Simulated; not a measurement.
AlP (F-43m): refractive index against wavelength

The refractive index of AlP (F-43m) below the direct gap (3.35 eV on the mesh) is read from one computed spectrum, n = √(Re ε).

Cell: a, b, c = 3.854, 3.854, 3.854 Å (primitive vectors), 2 atoms.

Method: PBE, independent particles, k-mesh 8×8×8 with interpolation inside its cells, Gaussian parameter 0.1 eV.

Launch of the response step: `dft run input.yaml --threads 4 --pin off --max-ram 8192MiB --backend cpu --events-out ev --progress --plain --runs-dir out`. The run took 2 s, on 4 threads of Intel(R) Xeon(R) Platinum 8375C CPU @ 2.90GHz (Ice Lake), on a shared host.

```tsv
wavelength (nm)	photon energy E (eV)	n
1550	0.800	2.9863
1310	0.946	3.0013
1064	1.165	?
850	1.459	3.0779
700	1.771	3.1473
633	1.959	3.1994
532	2.331	3.3336
```

In the single-oscillator model n² − 1 = E₀E_d/(E₀² − E²), so 1/(n² − 1) = E₀/E_d − E²/(E₀E_d) is linear in E².

Working, on the rows shown:

| x = E² (eV²) | y = 1/(n² − 1) |
| --- | --- |
| 0.639837 | 0.126295 |
| 0.895757 | 0.124878 |
| 2.12762 | 0.118015 |
| 3.13716 | 0.11229 |
| 3.83641 | 0.10827 |
| 5.43137 | 0.0988837 |

Means: x̄ = 2.678, ȳ = 0.11477. Σ(x − x̄)(y − ȳ) = -0.0957, Σ(x − x̄)² = 16.77. Slope = -0.0957 / 16.77 = -0.005708; intercept = ȳ − slope · x̄ = 0.13006. Turned back into n, the line misses the rows shown by at most 0.0027.

**Question.** Predict the last column of the withheld row from the fit.

**Answer.** At x = 1.3578 the line gives y = 0.12231, that is 3.0292. The run gave 3.0291, so the interpolation is off by 0.00011, 0.0 % of the range in the table.

Refitted with all rows, the slope is -0.005708 and the intercept 0.13006. These give E₀ = √(intercept/−slope) = 4.77 eV and E_d = E₀/intercept = 36.7 eV; E₀ is 1.4 times the direct gap. The electronic limit at long wavelengths, without lattice vibrations, is n = √(1 + 1/intercept) = 2.948. The cell comes from an older database entry, whose edges can be off by a per cent or so. Excitons are left out and so are local fields; PBE gaps are as a rule too small.

[Logs are printed without paths, hosts, clocks, repeated set-up lines and the standing remarks that a program may print on its own settings, such as how far it seeks lower states.]
